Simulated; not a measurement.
# Zr_Si (−1) in a 126-atom cell of Si3N4 (P6_3/m), part 2 of 2

Wanted: the geometry of Zr_Si at charge −1 in Si3N4 (P6_3/m), and the states that it brings. We take a cell of 126 host atoms with 1 Si taken out and 1 Zr put in.

Plane-wave PAW DFT, PBEsol; relaxation and single points of a defect supercell at fixed charge in a uniform background.

So far: The starting structure; Geometry, PBEsol.

### 3. Single point on the relaxed structure

Level of this step: plane-wave PAW DFT, PBEsol; single point of a charged defect supercell on the structure relaxed with PBEsol; PAW set soft_1.

Defect states can disperse in a cell of this size, so the energy is taken again at a 2×2×2 shifted mesh, on the relaxed structure. This run also reports how far each state near the gap is spread, and the spin density at the nuclei.

The sampling is now a 2×2×2 shifted mesh.

Input file qm1_M1.point/input.yaml:

```yaml
crystal:
  checkpoint: "../qm1_M1.relax.run"
  host: checkpoint
total_charge: -1
basis:
  ecutwfc: 420
  xc_grid: 2
hamiltonian:
  xc: pbesol
  pseudopotentials: { kind: paw, paw: { folder: soft_1 }, xc_functional: pbe }
kpoints:
  mp_grid: { grid: [2, 2, 2], shift: [0.5, 0.5, 0.5] }
magnetization:
  spin_polarized: true
  initial_magnetization: 1
  spin_locking: { lock_magnetization: hard }
scf:
  occupations: { method: fermi_dirac, width: 0.01 }
  max_iter: 60
output:
  forces: true
  eigenvalues: true
  charged_corrections:
    epsilon: [4.29, 4.29, 4.37]
    static_epsilon: [8.29, 8.29, 8.25]
    defect_position: [0.352834, 0.473222, 0.583333]
  eigenstates: { localisation: true }
  populations: true
  efg: {}
  band_densities: [{ bands: [v1, v1] }, { bands: [c1, c1] }]
  write_density: true
  write_potential: true
  volumetric_format: npy
checkpoint:
  read: "../qm1_M1.relax.run"
  write: "../qm1_M1.point.run"
  compress: false
  write_wavefunctions: false
  write_every: 100000
```

Command:

```bash
> dft run input.yaml --threads 4 --pin off --max-ram 15073MiB --backend cpu --events-out ev --progress --plain --runs-dir out
```

Numbers of over 12 decimals in the logs are rounded to 6 here.

Output:

```text
[...]
crystal.checkpoint: the structure is that of <dir>, a `relax` run, at its step 9: its result, under pbesol at a charge of -1 e; 126 atoms read, 0 with a starting moment; crystal.structure_sha256 for this input is
Zr: output.efg is read without spin–orbit coupling, which moves field gradients at and beside such atoms by some per cent and up to a factor of two; PAW files take it under magnetization.noncollinear and magnetization.spin_orbit
[...]
Crystal: 126 atoms, lattice volume = 1318.628 Å³
Basis set: ecut = 420 eV, 25805 PW (Γ), exchange–correlation on 180×180×120 points (8 copies of the dense FFT grid, shifted against one another)
Bands: 419, of which v1, the nominal top of the filled ones, is band 293 counted from 1 (292 counted from 0)
Symmetry: 1 space group operations
[...]
k-points: 4 of 8 (time reversal used)
[...]
Starting moments: Σ|m| = 1 μB on 126 of 126 sites; this step starts from the density that it was given
[...]
SCF iter   5: F=-64458.768504 eV  HF=-64458.768504 eV  |F-HF|=1.83e-9  |Δ(HF+E_count)|=   3.08e-8  Δρ=3.23e-7 (↑3.23e-7 ↓3.08e-7)  dr2=6.66e-9  dr2_m=7.57e-11  M=1.000 μB ∫|m|=1.066 μB  ethr=7.51e-12  ⟨swp⟩=7.5  Hψ=16731  notcnv=0
SCF 1 converged in 5 iterations: F = -64458.768504 eV  dr2 = 6.66e-9
[...]
SCF converged after 5 iterations
Magnetization: 1.0000 μB (293.0000 up, 292.0000 down)
Absolute magnetization: 1.0679 μB (∫|ρ↑−ρ↓|, with the PAW one-centre terms)
[...]
Per-site moments (μB) at R_I (Å): [(0.000187458, 0.711551), (0.00541007, 0.682454), (7.61053107728382e-5, 0.709697), [... 123 left out ...]
Free energy (F): -64458.768504 eV
[...]
Internal energy: -64458.768504 eV  (E = F + TS)
E sigma→0 (E₀):  -64458.768504 eV
Fermi energy:    11.926703 (↑ 11.933406, ↓ 10.226711) eV
[...]
--- Forces (eV/Å), atoms counted from 1 ---
  atom   1  Si    -0.00014351     0.00058789     0.00033791
  atom   2  Si     0.00391853    -0.00302121    -0.00472110
  [... 41 atoms left out ...]
  atom  44  Zr    -0.01543246    -0.00192744     0.00236216
  [... 4 atoms left out ...]
  atom  49  Si     0.00807075     0.00450044     0.00205572
  [... 12 atoms left out ...]
  atom  62  N     -0.00381106    -0.00495197     0.00049526
  [... 4 atoms left out ...]
  atom  67  N     -0.00215537    -0.00240724     0.00012038
  [... 3 atoms left out ...]
  atom  71  N      0.00088007    -0.00726751     0.00717846
  [... 11 atoms left out ...]
  atom  83  N      0.01834979     0.00328660     0.00185949
  [... 2 atoms left out ...]
  atom  86  Si     0.00646996    -0.00267289     0.00268026
  [... 4 atoms left out ...]
  atom  91  Si     0.01044239     0.00320173    -0.00329148
  [... 21 atoms left out ...]
  atom 113  N      0.00014267    -0.01223263    -0.01111942
  [... 13 atoms left out ...]
  max |Σ_I F_I| component: 3.10e-5 eV/Å
--- PAW observables at the nuclei: V_zz in 10²¹ V/m², potentials from the cell's mean, atoms counted from 1 ---
  [... 2 lines on atoms farther from the defect left out ...]
  atom   2  Si V_zz =    +1.946515   η = 0.8330   by run symmetry: allowed
            electrostatic potential = -1360.658193 V   contact ρ = 12820.676480 e/Å³   contact ρ_s (e/Å³): all electrons +0.437424, valence +0.444485
  [... 82 lines on atoms farther from the defect left out ...]
  atom  44  Zr V_zz =   +10.180771   η = 0.1880   by run symmetry: allowed
[...]
atom  49  Si V_zz =    -2.088706   η = 0.6128   by run symmetry: allowed
[...]
atom  62  N  V_zz =    +3.182497   η = 0.0399   by run symmetry: allowed
[...]
atom  67  N  V_zz =    +3.213018   η = 0.7349   by run symmetry: allowed
[...]
atom  71  N  V_zz =    +3.107578   η = 0.7496   by run symmetry: allowed
[...]
atom  83  N  V_zz =    -3.761741   η = 0.0064   by run symmetry: allowed
[...]
atom  86  Si V_zz =    +1.946243   η = 0.8318   by run symmetry: allowed
[...]
atom  91  Si V_zz =    -2.085023   η = 0.6130   by run symmetry: allowed
[...]
atom 113  N  V_zz =    +3.105986   η = 0.7503   by run symmetry: allowed
[...]
F Makov-Payne    = n/a  (the rows are of the electrons' constant alone; dft place-levels tells what screens the charge)
[...]
--- Band table (eV; the first three rows and the last of 8) ---
[...]
[... further k-points left out ...]
--- Löwdin populations: 126 sites ---
  site symbol       q [e]    m [muB]
     0     Si      2.6483     0.0006
     1     Si      2.6708     0.0171
  [... 41 atoms left out ...]
    43     Zr     11.0339     0.5585
  [... 4 atoms left out ...]
    48     Si      2.6615     0.0040
  [... 12 atoms left out ...]
    61      N      5.8873     0.0035
  [... 4 atoms left out ...]
    66      N      5.8944     0.0152
  [... 3 atoms left out ...]
    70      N      5.8534     0.0034
  [... 11 atoms left out ...]
    82      N      5.8764    -0.0030
  [... 2 atoms left out ...]
    85     Si      2.6708     0.0171
  [... 4 atoms left out ...]
    90     Si      2.6615     0.0040
  [... 21 atoms left out ...]
   112      N      5.8535     0.0034
  [... 13 atoms left out ...]
  spilling = 0.013992 (of n_electrons = 585.000000)
--- Band densities, each state counted as filled ---
  window                                       electrons  max residual (eV)  cut levels
  bands: [v1, v1]                    1.000000 + 1.000000             3.0e-4           0
  bands: [c1, c1]                    1.000000 + 1.000000             2.5e-4           0
```

Elapsed: 8.3 min, on 4 threads of Intel Xeon Platinum 8259CL at 2.50GHz (Skylake/Cascade Lake), shared host; peak memory 10 GiB; 32 min of CPU time.

Under PBEsol at a 2×2×2 shifted mesh the largest force component on this structure is 0.02 eV/Å.

States next to the filling edge at the first k-point, on the run's own zero (eigenstates.tsv). The participation number counts the atoms that a state is spread over, of 126; bands count from 0.

```tsv
spin	band	energy (eV)	occupation	participation	largest share on	share
down	286	7.768	1.00	44.8	N66	0.06
down	287	7.837	1.00	49.9	N23	0.06
down	288	7.897	1.00	31.7	N64	0.09
down	289	7.956	1.00	41.4	N108	0.06
down	290	8.035	1.00	45.5	N62	0.06
down	291	8.102	1.00	14.3	N62	0.20
down	292	12.297	0.00	9.0	Zr44	0.31
down	293	12.420	0.00	8.7	Zr44	0.31
down	294	12.677	0.00	47.6	Zr44	0.10
down	295	12.817	0.00	96.1	Zr44	0.04
down	296	12.936	0.00	86.1	Zr44	0.06
up	287	7.832	1.00	50.1	N23	0.06
up	288	7.892	1.00	31.1	N64	0.09
up	289	7.950	1.00	41.8	N108	0.06
up	290	8.028	1.00	46.9	N62	0.06
up	291	8.096	1.00	14.2	N62	0.20
up	292	11.558	1.00	6.3	Zr44	0.37
up	293	12.307	0.00	7.5	Zr44	0.34
up	294	12.633	0.00	35.7	Zr44	0.12
up	295	12.797	0.00	99.1	Zr44	0.03
up	296	12.910	0.00	90.3	Zr44	0.05
up	297	12.983	0.00	91.7	Zr44	0.04
```

Under PBEsol at the first k-point of a 2×2×2 shifted mesh, the highest filled state is spin up, spread over 6 of 126 atoms, and the lowest empty one, 0.74 eV above it, is spin down, spread over 9 of 126 atoms.

Löwdin populations of the atoms near the centre, and their excess over far atoms of the same element, which can also hold differences between inequivalent host sites (the log counts sites from 0):

```tsv
atom	distance from the centre (Å)	electrons	excess
Zr44	0.31	11.034	-
N67	1.81	5.894	-0.015
N62	2.07	5.887	-0.022
N71	2.07	5.853	-0.056
N113	2.08	5.854	-0.056
N83	2.95	5.876	-0.033
Si2	2.98	2.671	0.023
Si86	2.98	2.671	0.023
```

The largest moments in the atoms' spheres: Zr44 0.18, N77 0.02, Si47 0.01, Si89 0.01, N67 0.01, Si53 0.01 μB.

Isotropic hyperfine couplings from the contact spin densities (Fermi contact term with core polarisation, no dipolar part), the largest:

```tsv
atom	isotope	distance from the centre (Å)	contact spin density (e/Å³)	A (MHz)
Si2	29Si	2.98	0.437	-57.6
Si86	29Si	2.98	0.437	-57.5
Si53	29Si	4.69	0.422	-55.6
Zr44	91Zr	0.31	-0.546	33.7
Si52	29Si	3.13	0.206	-27.1
Si56	29Si	3.11	0.203	-26.7
N77	14N	3.35	0.426	20.4
Si59	29Si	3.84	0.0561	-7.4
Si101	29Si	3.84	0.0560	-7.4
Si45	29Si	7.62	0.0542	-7.1
```

Spin density in the ab plane at fractional z = 0.583, through the centre, with atoms of Si and Zr and N within 0.45 Å of it.

Ten even steps from '0' (-0.01 e/Å³) to '9' (0.24 e/Å³), each cell a mean:
```
0000000000000000000000000000000000000
0000000000000000000000000000000000000
0000000000000000000000000000000000000
0000000000000000000001000000000000000
0000000000000000000000000000000000000
0000000000000000000010000000000000000
0000000000000000000110000000000000000
0000000000000000000011000000000000000
0000000000000000012332100000000000000
0000000000000000245431000000000000000
0000000000000102785310000000000000000
0000000000001323631100000000000000000
0000000000012222100000000000000000000
0000000100169312100000000000000000000
0000000000232001000000000000000000000
0000000000000000000000000000000000000
0000000000000100000000000000000000000
0000000000000110000000000000000000000
0000000000000000000000000000000000000
0000000000000000000000000000000000000
0000000000000000000000000000000000000
0000000000000000000000000000000000000
0000000000000000000000000000000000000
0000000000000000000000000000000000000
```
Columns run along a (13.2 Å), rows up along b (13.2 Å). Atoms in or near the plane, at fractional coordinates: Si at (0.02, 0.81), Zr at (0.38, 0.48), Si at (0.69, 0.14), Si at (0.19, 0.20), Si at (0.53, 0.88), Si at (0.86, 0.55), Si at (0.12, 0.65), Si at (0.45, 0.31), Si at (0.79, 0.98), N at (0.00, 0.66), N at (0.33, 0.31), N at (0.67, 0.00), N at (0.21, 0.46), N at (0.55, 0.12) and more.

Electrostatic potential energy in the ab plane at fractional z = 0.583, through the centre, with atoms of Si and Zr and N within 0.45 Å of it. With pseudopotentials it is smooth inside the atoms' cores, unlike the true potential.

Ten even steps from '0' (-41 eV) to '9' (14 eV), each cell a mean:
```
9999999999999999999877731363463589999
9999999999999999986433678863346899999
8767899999999999853553789987889999999
4324899997688999742336899999999975687
5536899830179999876543799999998500353
3468998401599999996101799999997313652
5578766668999999996337999999999889876
0265332689999999999889999999999999962
2543644799999999999999999999999988741
8742358999999998899999999999997533577
9877899999999754578999999999873463589
9999999866885100168986678999852435899
9999985103750000479720279999875544699
9999973137841015888402699999998300599
9999998899876678876678999999997225899
9999999999974366432489999999999888999
9999999988610253553689999999999999999
9999986445534752336899999999999999999
9999843534899877789999999877889999999
9998624447999999999976785332689998668
9998644567999999987301543643799961038
9999884115999999985114743357999721379
9999961038999999998789875458876667999
9999986789999999999999851036433379999
```
Columns run along a (13.2 Å; values clipped at the 3rd and 97th percentile), rows up along b (13.2 Å). Atoms in or near the plane, at fractional coordinates: Si at (0.02, 0.81), Zr at (0.38, 0.48), Si at (0.69, 0.14), Si at (0.19, 0.20), Si at (0.53, 0.88), Si at (0.86, 0.55), Si at (0.12, 0.65), Si at (0.45, 0.31), Si at (0.79, 0.98), N at (0.00, 0.66), N at (0.33, 0.31), N at (0.67, 0.00), N at (0.21, 0.46), N at (0.55, 0.12) and more.

Valence density in the ab plane at fractional z = 0.583, through the centre, with atoms of Si and Zr and N within 0.45 Å of it. It is the smooth field of the valence electrons, not physical close to the nuclei.

Ten even steps from '0' (0.0 e/Å³) to '9' (4.1 e/Å³), each cell a mean:
```
0000000000000000000001257521000000000
0000000000000000000001221100000000000
0000000000000000000000000000000000000
0000000012210000000011100000000023321
0000000257620000001255210000001378521
1110001477310000002787200000002575210
4321012331000000013552000000001110012
8631001100000000001110000000000000026
6310000000000000000000000000000000257
1000000000000000000000000000000001222
0000000000000023210000000000000000000
0000000133112699510012320000000011100
0000013785226998300268620000000244310
0000025752126752001476300000001587310
0000011100012210001221000000002563100
0000000000025531000100000000001110000
0000000001378731000000000000000000000
0000000002454210000000000000000000000
0000000001110000000000000000000000000
0000000010000000000122210000000001221
0000001232000000001577410000000037751
0000014773100000013774210110000267520
0000037751000000001210012431001232100
0000012210000000000000137852100100000
```
Columns run along a (13.2 Å), rows up along b (13.2 Å). Atoms in or near the plane, at fractional coordinates: Si at (0.02, 0.81), Zr at (0.38, 0.48), Si at (0.69, 0.14), Si at (0.19, 0.20), Si at (0.53, 0.88), Si at (0.86, 0.55), Si at (0.12, 0.65), Si at (0.45, 0.31), Si at (0.79, 0.98), N at (0.00, 0.66), N at (0.33, 0.31), N at (0.67, 0.00), N at (0.21, 0.46), N at (0.55, 0.12) and more.

From the caveats of place-levels on the PBEsol run of this state at a 2×2×2 shifted mesh, each cut to its opening words:

- charge −1 (1 μB): flagged: stability check not made

### 4. Summary of results

| Item | Value |
| --- | --- |
| charge | −1 |
| total moment | 1.00 μB, locked in the input |
| energy gained in the first finished relaxation of this state as set up | 10.96 eV, from the randomly displaced start |
| largest displacement from the ideal sites | 0.34 Å |
| neighbours of Zr44 | N 1.99, N 1.99, N 2.04, N 2.12, N 2.65, Si 2.92, Si 2.96, Si 2.96 Å |
| correction by place-levels, image charge and alignment (PBEsol) | 0.02 eV |
| move of Zr44 off its site | 0.31 Å |
| highest filled state at the first k-point | spin up, spread over 6 of 126 atoms |
| lowest empty state at the first k-point | 0.74 eV above it, spin down, spread over 9 of 126 atoms |
| largest contact hyperfine coupling | -58 MHz (29Si, Si2) |

What this shows: At charge −1 the cell relaxes by 10.96 eV from its start (a figure that depends in part on that start) in its first finished relaxation; after the last one (PBEsol) atoms stand up to 0.34 Å from the ideal sites; at the first k-point the highest filled state is spread over 6 of 126 atoms and the lowest empty one lies 0.74 eV above it. place-levels (PBEsol) holds charge −1 at 1 μB, and puts (0/−1) at 3.62 eV above the valence top, with a gap of 4.19 eV. The energy fell by 10.958 eV from the randomly displaced start; against the sites as typed, N113 ends farthest off, by 0.34 Å, once the mean shift is taken out. Against a neutral run at the same places, place-levels reads the difference in charge as narrow (1.40 Å where it is widest against the cell, wide from 1.98 Å); the carrier so read can be that of either run. Keep in mind: the images are only 8.7 Å apart; PBEsol makes the gap too small and tends to spread out bound carriers.

[Logs are printed without paths, hosts, clocks, repeated set-up lines and the standing remarks that a program may print on its own settings, such as how far it seeks lower states.]

[Hosts, paths, dates, database ids (printed as entryN), source tags and the programs' standing remarks are cut or masked in the printed files.]

[A defect's name tells the site on which it was built; relaxed atoms can leave that site.]

[For some hosts the program warned that the k-mesh of the response run may be too coarse for force constants and the static dielectric constant; such warnings are not shown here.]
